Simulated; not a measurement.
# Al_Si (+1) in a 54-atom cell of SiC (F-43m), part 2 of 2

How does the lattice of SiC (F-43m) respond to Al_Si at charge +1, and which states lie at the filling edge? The model is a cell of 54 host atoms with 1 Si taken out and 1 Al put in.

Plane-wave PAW DFT, r2SCAN; relaxation and single points of a defect supercell at fixed charge in a uniform background.

So far: The starting structure; Relaxation, r2SCAN.

### Step 3. Levels and charges at this geometry

Level of this step: plane-wave PAW DFT, r2SCAN; single point of a charged defect supercell on the structure relaxed with r2SCAN; PAW set soft_1.

This run also reports how far each state near the gap is spread, and the spin density at the nuclei.

qp1_M2.point/input.yaml reads:

```yaml
crystal:
  checkpoint: "../qp1_M2.relax.run"
  host: checkpoint
total_charge: 1
basis:
  ecutwfc: 500
  xc_grid: 2
hamiltonian:
  xc: r2scan
  pseudopotentials: { kind: paw, paw: { folder: soft_1 } }
kpoints:
  mp_grid: { grid: [2, 2, 2], shift: [0.5, 0.5, 0.5] }
magnetization:
  spin_polarized: true
  initial_magnetization: 2
  spin_locking: { lock_magnetization: hard }
scf:
  occupations: { method: fixed }
  max_iter: 100
output:
  forces: true
  eigenvalues: true
  charged_corrections:
    epsilon: 7.06
    static_epsilon: 10.43
    defect_position: [0.333333, 0.666667, 0.666667]
  eigenstates: { localisation: true }
  populations: true
  efg: {}
checkpoint:
  read: "../qp1_M2.relax.run"
  write: "../qp1_M2.point.run"
  compress: false
  write_wavefunctions: false
  write_every: 100000
```

Command:

```bash
dft run input.yaml --threads 4 --pin off --max-ram 7536MiB --backend cpu --events-out ev --progress --plain --runs-dir out
```

Numbers of over 12 decimals in the logs are rounded to 6 here.

Output:

```text
[...]
crystal.checkpoint: the structure is that of <dir>, a `relax` run, at its step 5: its result, under r2scan at a charge of 1 e; 54 atoms read, 0 with a starting moment; crystal.structure_sha256 for this input is
[...]
Crystal: 54 atoms, lattice volume = 558.142 Å³
Basis set: ecut = 500 eV, 14163 PW (Γ), exchange–correlation on 144×144×144 points (8 copies of the dense FFT grid, shifted against one another)
Bands: 162, of which v1, the nominal top of the filled ones, is band 107 counted from 1 (106 counted from 0)
Symmetry: 1 space group operations
[...]
k-points: 4 of 8 (time reversal used)
[...]
Stability of the state it starts from, as read at its close in the collinear treatment: not read, because the mixer in use, unlike msr1, does not test its closes by its own steps (another_mixer); its run was given moments
Starting moments: Σ|m| = 2 μB on 54 of 54 sites; this step starts from the density that it was given
[...]
SCF iter   1: F=—  HF=-23974.595828 eV  |F-HF|=—  |Δ(HF+E_count)|=         —  Δρ=8.95e-7 (↑8.94e-7 ↓8.95e-7)  dr2=1.37e-8  dr2_τ=6.77e-11  dr2_m=7.42e-12  M=2.000 μB ∫|m|=2.215 μB  β_m=1.20  ethr=2.03e-11  ⟨swp⟩=3.0  Hψ=3046  notcnv=0
[...]
SCF iter   2: F=-23974.595828 eV  HF=-23974.595828 eV  |F-HF|=4.51e-9  |Δ(HF+E_count)|=   3.25e-9  Δρ=6.80e-7 (↑6.79e-7 ↓6.80e-7)  dr2=7.82e-9  dr2_τ=3.85e-11  dr2_m=2.16e-12  M=2.000 μB ∫|m|=2.215 μB  ethr=6.39e-12  ⟨swp⟩=2.0  Hψ=2184  notcnv=0
SCF 1 converged in 2 iterations: F = -23974.595828 eV  dr2 = 7.82e-9
[...]
this state was not tested for a lower state beside it, because the mixer in use, unlike msr1, does not test its closes by its own steps (another_mixer; see scf.mixing.algorithm and scf.lower_state_search)
SCF converged after 2 iterations
Magnetization: 2.0000 μB (108.0000 up, 106.0000 down)
Absolute magnetization: 2.2212 μB (∫|ρ↑−ρ↓|, with the PAW one-centre terms)
[...]
Per-site moments (μB) at R_I (Å): [(0.000128943, 0.777588), (0.021159, 0.777233), (0.000189433, 0.777099), [... 51 left out ...]
Free energy (F): -23974.595828 eV
[...]
Internal energy: -23974.595828 eV  (E = F + TS)
E sigma→0 (E₀):  -23974.595828 eV
Fermi energy:    9.164351 (↑ 9.193730, ↓ 8.917542) eV
[...]
--- Forces (eV/Å), atoms counted from 1 ---
  atom   1  Si     0.00156090    -0.00532219    -0.00025254
  atom   2  C     -0.00474612     0.00387073     0.00246850
  [... 15 atoms left out ...]
  atom  18  C      0.00827314    -0.00554556     0.00180018
  [... 2 atoms left out ...]
  atom  21  Si    -0.00187799     0.00444811     0.00133112
  [... 7 atoms left out ...]
  atom  29  Si    -0.00154476     0.00532300     0.00454049
  atom  30  C      0.00270375    -0.01219229     0.00429157
  [... 2 atoms left out ...]
  atom  33  Si    -0.00342049     0.00415131    -0.00641761
  atom  34  C     -0.00206095    -0.00674288     0.00771723
  atom  35  Al    -0.00621317     0.01449221    -0.00770068
  atom  36  C      0.00700911    -0.00041275     0.00267824
  [... 10 atoms left out ...]
  atom  47  Si    -0.00406897     0.00229037     0.00725979
  [... 3 atoms left out ...]
  atom  51  Si    -0.00282248     0.01206078    -0.00377185
  [... 3 atoms left out ...]
  max |Σ_I F_I| component: 6.03e-3 eV/Å
--- PAW observables at the nuclei: V_zz in 10²¹ V/m², potentials from the cell's mean, atoms counted from 1 ---
  [... 34 lines on atoms farther from the defect left out ...]
  atom  18  C  V_zz =    +0.058121   η = 0.5656   by run symmetry: allowed
            electrostatic potential = -418.645024 V   contact ρ = 865.968290 e/Å³   contact ρ_s (e/Å³): all electrons +0.121157, valence +0.270967
  [... 4 lines on atoms farther from the defect left out ...]
  atom  21  Si V_zz =    -0.666555   η = 0.6867   by run symmetry: allowed
[...]
atom  29  Si V_zz =    -0.613308   η = 0.8685   by run symmetry: allowed
[...]
atom  30  C  V_zz =    +0.063170   η = 0.2084   by run symmetry: allowed
[...]
atom  33  Si V_zz =    -0.614604   η = 0.8152   by run symmetry: allowed
[...]
atom  34  C  V_zz =    +0.060121   η = 0.5461   by run symmetry: allowed
[...]
atom  35  Al V_zz =    +0.362219   η = 0.1316   by run symmetry: allowed
[...]
atom  36  C  V_zz =    +0.407900   η = 0.0071   by run symmetry: allowed
[...]
atom  47  Si V_zz =    -0.677073   η = 0.6930   by run symmetry: allowed
[...]
atom  51  Si V_zz =    -0.670836   η = 0.6722   by run symmetry: allowed
[...]
--- Charged-cell corrections in eV (Makov–Payne, q = +1.000 e, ε = 7.060 of the electrons, 10.430 with the ions) ---
[...]
E_corr1          = +0.357746  (monopole, q²α_M/2εL)
  F Makov-Payne    = n/a  (the rows are of the electrons' constant alone; dft place-levels tells what screens the charge)
[...]
--- Band table (eV; the first three rows and the last of 8) ---
[...]
[... further k-points left out ...]
--- Löwdin populations: 54 sites ---
  site symbol       q [e]    m [muB]
     0     Si      2.9343    -0.0051
     1      C      4.9502     0.0342
  [... 15 atoms left out ...]
    17      C      4.9741     0.2078
  [... 2 atoms left out ...]
    20     Si      2.9307    -0.0115
  [... 7 atoms left out ...]
    28     Si      2.9299    -0.0098
    29      C      4.9731     0.2097
  [... 2 atoms left out ...]
    32     Si      2.9298    -0.0097
    33      C      4.9741     0.2079
    34     Al      2.0596     0.0371
    35      C      4.9612     0.2370
  [... 10 atoms left out ...]
    46     Si      2.9308    -0.0117
  [... 3 atoms left out ...]
    50     Si      2.9307    -0.0116
  [... 3 atoms left out ...]
  spilling = 0.009827 (of n_electrons = 214.000000)
```

Run time: 59 s. Hardware: 4 threads of Intel Xeon Platinum 8259CL at 2.50GHz (Skylake/Cascade Lake), shared host; peak memory 2.8 GiB.

From eigenstates.tsv, first k-point; energies on the run's zero. The participation number counts the atoms that a state is spread over, of 54; bands count from 0.

```csv
spin,band,energy (eV),occupation,participation,largest share on,share
down,100,8.483,1.00,37.6,C6,0.04
down,101,8.599,1.00,33.6,C28,0.06
down,102,8.600,1.00,33.6,C16,0.06
down,103,8.882,1.00,11.7,C36,0.24
down,104,8.916,1.00,28.5,C18,0.09
down,105,8.918,1.00,28.4,C30,0.10
down,106,9.413,0.00,20.2,C18,0.12
down,107,9.416,0.00,19.9,C30,0.15
down,108,12.245,0.00,50.0,Si9,0.03
down,109,12.258,0.00,49.9,Si15,0.03
down,110,12.258,0.00,49.9,Si7,0.03
up,102,8.490,1.00,32.7,C16,0.08
up,103,8.576,1.00,27.4,C36,0.11
up,104,8.729,1.00,26.7,C18,0.11
up,105,8.730,1.00,26.7,C30,0.11
up,106,9.193,1.00,35.8,C18,0.06
up,107,9.194,1.00,35.7,C30,0.07
up,108,12.220,0.00,50.0,Si9,0.03
up,109,12.241,0.00,49.9,Si3,0.03
up,110,12.241,0.00,49.9,Si7,0.03
up,111,12.983,0.00,49.7,Si17,0.03
up,112,12.987,0.00,51.1,Si23,0.03
```

Under r2SCAN at the first k-point of a 2×2×2 shifted mesh, the highest filled state is spin up, spread over 36 of 54 atoms, and the lowest empty one, 0.22 eV above it, is spin down, spread over 20 of 54 atoms.

Valence electrons by atom (Löwdin), nearest atoms first, with the excess over far atoms of the same element, which can also hold differences between inequivalent host sites (the log counts sites from 0):

```csv
atom,distance from the centre (Å),electrons,excess
Al35,0.01,2.060,-
C34,1.97,4.974,0.035
C30,1.98,4.973,0.034
C18,1.98,4.974,0.035
C36,1.99,4.961,0.022
Si33,3.08,2.930,-0.004
Si51,3.08,2.931,-0.003
Si21,3.08,2.931,-0.003
```

The largest moments in the atoms' spheres: C36 0.14, C30 0.13, C34 0.13, C18 0.13, C24 0.08, C32 0.08 μB.

Isotropic hyperfine couplings from the contact spin densities (Fermi contact term with core polarisation, no dipolar part), the largest:

```
atom  isotope  distance from the centre (Å)  contact spin density (e/Å³)  A (MHz)
Al35     27Al                          0.01                       -0.189    -16.3
Si23     29Si                          3.08                       -0.176     11.6
Si31     29Si                          3.09                       -0.175     11.6
Si53     29Si                          3.08                       -0.175     11.6
Si19     29Si                          5.33                       -0.173     11.4
Si41     29Si                          5.33                       -0.173     11.4
Si49     29Si                          5.33                       -0.173     11.4
 C36      13C                          1.99                        0.134     11.2
Si47     29Si                          3.08                       -0.166     10.9
Si25     29Si                          3.09                       -0.166     10.9
```

From the caveats of place-levels on the r2SCAN run of this state at a 2×2×2 shifted mesh, each cut to its opening words:

- charge +1 (2 μB): it parts from the run at its places by a charge that spreads by about 1.6 Å along one vector (1.3 Å or more is wide), by its potential at epsilon 7.06, taken [...]
- charge +1 (2 μB): its alignment with the host at atomic sites is doubtful: the mean over the far sites moves by -0.0909 eV from their farther parts to their nearer, more than [...]
- charge +1 (2 μB): flagged: stability check not made

### Step 4. Summary of results

```yaml
charge: +1
total_moment: 2.00 μB, locked in the input
energy_over_the_lowest_state_of_this_charge_uncorrected: 0.04 eV
energy_gained_in_the_first_finished_relaxation_of_this_state_as_set_up: 2.27 eV, from the randomly displaced start
largest_displacement_from_the_ideal_sites: 0.10 Å
neighbours_of_al35: C 1.98, C 1.98, C 1.98, C 1.99, Si 3.08, Si 3.08, Si 3.08, Si 3.08, Si 3.08, Si 3.08, Si 3.08, Si 3.08, Si 3.08, Si 3.09 Å
move_of_al35_off_its_site: 0.00 Å
highest_filled_state_at_the_first_k_point: spin up, spread over 36 of 54 atoms
lowest_empty_state_at_the_first_k_point: 0.22 eV above it, spin down, spread over 20 of 54 atoms
largest_moment_in_an_atom_s_sphere: 0.14 μB on C36
```

At charge +1 the cell relaxes by 2.27 eV from its start (a figure that depends in part on that start) in its first finished relaxation; after the last one (r2SCAN) atoms stand up to 0.10 Å from the ideal sites; at the first k-point the highest filled state is spread over 36 of 54 atoms and the lowest empty one lies 0.22 eV above it. place-levels (r2SCAN) holds charge +1 at 0 μB (lowest) and 2 μB (0.07 eV over the lowest), and puts (+1/0) at -0.03 eV (with band filling) above the valence top, with a gap of 1.71 eV. Another run of this charge, with another spin or start, lies 0.04 eV lower under r2SCAN at a 2×2×2 shifted mesh, a margin that sampling or further relaxation can turn. The energy fell by 2.266 eV from the randomly displaced start; against the sites as typed, C36 ends farthest off, by 0.10 Å, once the mean shift is taken out. Under r2SCAN the spin or a carrier reads as spread out; as far as it is, those hyperfine couplings shrink as the cell grows and aren't those of a centre alone. What this leaves open: r2SCAN makes the gap too small and tends to spread out bound carriers.

[Logs are printed without paths, hosts, clocks, repeated set-up lines and the standing remarks that a program may print on its own settings, such as how far it seeks lower states.]

[Hosts, paths, dates, database ids (printed as entryN), source tags and the programs' standing remarks are cut or masked in the printed files.]

[A defect's name tells the site on which it was built; relaxed atoms can leave that site.]

[For some hosts the program warned that the k-mesh of the response run may be too coarse for force constants and the static dielectric constant; such warnings are not shown here.]
